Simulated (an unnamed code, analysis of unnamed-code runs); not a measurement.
# A hop of O in YScO3 (Pnma), charge 0, part 2 of 4

How high is the barrier when O changes place in YScO3 (Pnma)? The case: O_i by the interstitialcy path, charge 0, in a cell of 40 host atoms with 1 O put in.

unnamed code; plane-wave PAW DFT, LDA; nudged elastic band between two relaxed defect structures.

So far. Step 2 (Relaxation of the start point, charge 0): Among the atoms that came to bonding distance: O18–O41 1.46 Å (from 1.88).

### 3. Relaxation of the end point, charge 0

Level of this step: plane-wave PAW DFT, LDA; relaxation of all atoms of a defect supercell (unnamed code).

The end point is relaxed in the same cell and settings, so that the two energies compare.

q0.end/input.yaml

```yaml
crystal:
  lattice:
    - [0.0, 7.77564706, 5.34161926]
    - [5.64134763, 0.0, 5.34161926]
    - [5.64134763, 7.77564706, 0.0]
  atoms:
    - { symbol: "Y", position: [0.39735706, 0.58228854, 0.35264294] }
    - { symbol: "Y", position: [0.89735706, 0.08228854, 0.85264294] }
    - { symbol: "Y", position: [0.08228854, 0.39735706, 0.16771146] }
    - { symbol: "Y", position: [0.58228854, 0.89735706, 0.66771146] }
    - { symbol: "Y", position: [0.41771146, 0.10264294, 0.33228854] }
    - { symbol: "Y", position: [0.91771146, 0.60264294, 0.83228854] }
    - { symbol: "Y", position: [0.10264294, 0.91771146, 0.14735706] }
    - { symbol: "Y", position: [0.60264294, 0.41771146, 0.64735706] }
    - { symbol: Sc, position: [0.25, 0.25, 0.75] }
    - { symbol: Sc, position: [0.75, 0.75, 0.25] }
    - { symbol: Sc, position: [0.0, 0.0, 0.5] }
    - { symbol: Sc, position: [0.5, 0.5, 0.0] }
    - { symbol: Sc, position: [0.25, 0.75, 0.75] }
    - { symbol: Sc, position: [0.75, 0.25, 0.25] }
    - { symbol: Sc, position: [0.0, 0.5, 0.5] }
    - { symbol: Sc, position: [0.5, 0.0, 0.0] }
    - { symbol: O, position: [0.4679132, 0.16185626, 0.7820868] }
    - { symbol: O, position: [0.8769, 0.761, 0.4817] }
    - { symbol: O, position: [0.40856091, 0.7823334, 0.02361216] }
    - { symbol: O, position: [0.90856091, 0.2823334, 0.52361216] }
    - { symbol: O, position: [0.22638784, 0.96450647, 0.84143909] }
    - { symbol: O, position: [0.72638784, 0.46450647, 0.34143909] }
    - { symbol: O, position: [0.2823334, 0.40856091, 0.28549353] }
    - { symbol: O, position: [0.7823334, 0.90856091, 0.78549353] }
    - { symbol: O, position: [0.46450647, 0.22638784, 0.4676666] }
    - { symbol: O, position: [0.96450647, 0.72638784, 0.9676666] }
    - { symbol: O, position: [0.16185626, 0.9679132, 0.58814374] }
    - { symbol: O, position: [0.66185626, 0.4679132, 0.08814374] }
    - { symbol: O, position: [0.33814374, 0.5320868, 0.91185626] }
    - { symbol: O, position: [0.83814374, 0.0320868, 0.41185626] }
    - { symbol: O, position: [0.2176666, 0.09143909, 0.21450647] }
    - { symbol: O, position: [0.7176666, 0.59143909, 0.71450647] }
    - { symbol: O, position: [0.03549353, 0.27361216, 0.0323334] }
    - { symbol: O, position: [0.53549353, 0.77361216, 0.5323334] }
    - { symbol: O, position: [0.09143909, 0.7176666, 0.47638784] }
    - { symbol: O, position: [0.59143909, 0.2176666, 0.97638784] }
    - { symbol: O, position: [0.27361216, 0.53549353, 0.65856091] }
    - { symbol: O, position: [0.77361216, 0.03549353, 0.15856091] }
    - { symbol: O, position: [0.0320868, 0.33814374, 0.7179132] }
    - { symbol: O, position: [0.5320868, 0.83814374, 0.2179132] }
    - { symbol: O, position: [-0.032414, 0.661364, 0.282414] }
basis:
  ecutwfc: 420
  xc_grid: 2
hamiltonian:
  xc: lda
kpoints:
  mp_grid: { grid: [1, 1, 1] }
scf:
  occupations: { method: fermi_dirac, width: 0.01 }
  max_iter: 60
output:
  forces: true
relax:
  f_tol: 0.02
  max_steps: 70
  random_displacement: { amplitude: 0.03, seed: 7903 }
```

Launch:

```console
> dft run input.yaml --threads 4 --pin off --max-ram 7536MiB --backend cpu --events-out ev --progress --plain --runs-dir out
```

Numbers of over 12 decimals in the logs are rounded to 6 here.

The log of the run:

```text
[...]
Crystal: 41 atoms, lattice volume = 468.622 Å³
Basis set: ecut = 420 eV, 9099 PW (Γ), exchange–correlation on 128×108×144 points (8 copies of the dense FFT grid, shifted against one another)
Bands: 204, of which v1, the nominal top of the filled ones, is band 163 counted from 1 (162 counted from 0)
Symmetry: 1 space group operations
k-points: 1
[...]
SCF iter   1: F=—  HF=-60636.044374 eV  |F-HF|=—  |Δ(HF+E_count)|=         —  Δρ=3.32e-2  dr2=3.98e0  ethr=1.77e-3  ⟨swp⟩=5.0  Hψ=742  notcnv=0  defer=31
[...]
SCF iter  16: F=-60635.361836 eV  HF=-60635.361840 eV  |F-HF|=3.79e-6  |Δ(HF+E_count)|=   1.14e-6  Δρ=2.73e-5  dr2=4.37e-6  ethr=3.07e-9  ⟨swp⟩=3.0  Hψ=470  notcnv=0
SCF 1 converged in 16 iterations: F = -60635.361836 eV  dr2 = 4.37e-6
[...]
--- Relaxed structure (25 steps of the walk, 21 accepted, 0 SCFs on fresh bases) ---
  F+E_penalty+E_count = -60640.71281570 eV   max|allowed force component| = 1.396e-2 eV/Å
  atoms:
    - { symbol: Y, position: [0.407278, 0.590069, 0.337796] }
    - { symbol: Y, position: [0.890520, 0.094125, 0.848491] }
    - { symbol: Y, position: [0.084253, 0.399144, 0.161676] }
[...]
- { symbol: Y, position: [0.108765, 0.926405, 0.140872] }
[...]
- { symbol: Sc, position: [0.759037, 0.756066, 0.240210] }
[...]
- { symbol: Sc, position: [0.251848, 0.758351, 0.745457] }
    [... 1 atom left out ...]
    - { symbol: Sc, position: [0.013828, 0.505493, 0.482149] }
[...]
- { symbol: O, position: [0.727898, 0.661825, 0.731426] }
    [... 2 atoms left out ...]
    - { symbol: O, position: [0.236256, 0.967990, 0.835003] }
    [... 4 atoms left out ...]
    - { symbol: O, position: [0.969620, 0.733338, 0.958213] }
    [... 2 atoms left out ...]
    - { symbol: O, position: [0.342968, 0.538188, 0.903412] }
    [... 11 atoms left out ...]
    - { symbol: O, position: [-0.025479, 0.668093, 0.274151] }
[key lines of the parts left out:]
SCF converged after 6 iterations
Free energy (F): -60640.712816 eV
Fermi energy:    12.104976 eV
```

Wall time 48 s (4 threads of Arm Neoverse V2, shared host); peak memory 0.62 GiB; 2.9 min of CPU time.

The steps of the relaxation (22 of 25):

| step | energy less that of the first step (eV) | largest force component (eV/Å) |
| --- | --- | --- |
| 1 | 0.0000 | 3.6457 |
| 2 | -1.8934 | 1.8715 |
| 3 | -2.8141 | 1.6828 |
| 4 | -3.1306 | 1.4752 |
| 6 | -3.9186 | 1.1636 |
| 7 | -4.1700 | 2.2459 |
| 8 | -4.5703 | 0.9255 |
| 9 | -4.8669 | 0.7985 |
| 10 | -5.0718 | 0.6030 |
| 11 | -5.2574 | 0.3384 |
| 12 | -5.2040 | 0.5147 |
| 14 | -5.3085 | 0.0688 |
| 15 | -5.3115 | 0.0400 |
| 16 | -5.3127 | 0.0677 |
| 17 | -5.3151 | 0.1075 |
| 18 | -5.3159 | 0.2948 |
| 19 | -5.3328 | 0.1985 |
| 20 | -5.2985 | 0.5193 |
| 22 | -5.3430 | 0.0669 |
| 23 | -5.3493 | 0.0513 |
| 24 | -5.3480 | 0.0634 |
| 25 | -5.3510 | 0.0140 |

Relaxation steps 12, 20, 21, 24 were tried and not accepted.

The atoms that moved most (Å, from the sites as typed, ahead of the random displacement, the mean shift of all atoms taken out):

| atom | dx | dy | dz | length |
| --- | --- | --- | --- | --- |
| O18 | 0.853 | 0.786 | -1.326 | 1.762 |
| O32 | -0.590 | 0.129 | -0.497 | 0.782 |
| Y4 | 0.070 | -0.226 | 0.178 | 0.296 |
| Y8 | -0.103 | -0.217 | -0.039 | 0.243 |
| O19 | 0.138 | 0.161 | -0.115 | 0.241 |
| O20 | -0.123 | -0.175 | 0.081 | 0.229 |
| O36 | 0.090 | 0.114 | -0.141 | 0.203 |
| O22 | -0.040 | -0.117 | 0.074 | 0.144 |

Neighbours of O41 at the end:

| atom | distance (Å) |
| --- | --- |
| Sc15 | 2.049 |
| Sc10 | 2.078 |
| Y7 | 2.212 |
| Y3 | 2.314 |
| O20 | 2.793 |
| O26 | 2.886 |
| O23 | 2.898 |
| O22 | 2.909 |

This step gave:

```
free energy                                                                                       : -60640.7128 eV
largest move from the ideal geometry of this structure, a common shift of the far atoms taken out : 1.796 Å
```

The relaxation gained 5.351 eV and ended with a largest force component of 0.014 eV/Å. The end lies 0.014 eV below the start.

(Part 2 of 4 ends here.)

[Logs are printed without paths, hosts, clocks, repeated set-up lines and the standing remarks that a program may print on its own settings, such as how far it seeks lower states.]

[Hosts, paths, dates, database ids (printed as entryN), source tags and the programs' standing remarks are cut or masked in the printed files.]
